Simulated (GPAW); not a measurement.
Two runs on SnS.

The cell holds 4 atoms: 2 Sn and 2 S. Cell: a = 3.987 Å, b = 4.334 Å, c = 13.900 Å, α = 90.0°, β = 90.0°, γ = 90.0°. It derives from SnS. Vacuum lies along c.

```xyz
4
Lattice="3.9870 0.0000 0.0000 0.0000 4.3340 0.0000 0.0000 0.0000 13.9000" Properties=species:S:1:pos:R:3
Sn    0.9968    1.6478    5.4873
Sn    2.9903    3.8148    8.4127
S     0.9968    2.0773    8.0790
S     2.9903    4.2443    5.8210
```

The first (GPAW, one-shot HSE06 on PBE, PAW, 6×4×1 mesh, static) moved the gap on the mesh from 1.64 eV to 2.31 eV.

What gap does the second give (GPAW, G0W0 on PBE, PAW, 6×4×1 mesh, 117 bands, screening to 36 eV, full frequency, Hilbert transform)?

2.45 eV, that is +0.14 eV from the first. The hybrid holds a fixed share of exchange, while G0W0 computes the screening of this system.

These stock PAW sets were not made for GW.

In the G0W0 run levels were corrected at 1 k point alone, so a gap called «on the mesh» is the least over those, and an edge elsewhere would be missed.

Measured cost of this study's runs, whether or not they are used above (GPAW, SnS, 4 atoms, cutoff 450 eV):

| run | level | k-mesh | bands | screening cutoff | frequencies | hardware | wall time |
| --- | --- | --- | --- | --- | --- | --- | --- |
| SCF | PBE | 8×8×1 | – | – | – | 8 MPI ranks of Arm Neoverse V1, shared host | 47 s |
| states at fixed density | PBE | 6×4×1 | 263 | – | – | 8 MPI ranks of Arm Neoverse V1, shared host | 4 min |
| G0W0 | PBE | 6×4×1 | 117 | 36 eV | full frequency | 8 MPI ranks of Arm Neoverse V1, shared host | 2.7 min |
| hybrid levels | HSE06 on PBE | 6×4×1 | – | – | – | 8 MPI ranks of Arm Neoverse V1, overloaded host | 11 s |

Each time is that of one step. Some steps read the files of earlier runs, which need not all be listed here.

[Paths, hosts, dates, memory and timing lines, banners, echoed tables and standing remarks are left out of the program output.]

[Logs are printed without paths, hosts, clocks, repeated set-up lines and the standing remarks that a program may print on its own settings, such as how far it seeks lower states.]

[Runs of the session that timed out or met a known fault of the program may be left out.]

[Hosts, paths, dates, database ids (printed as entryN), source tags and the programs' standing remarks are cut or masked in the printed files.]
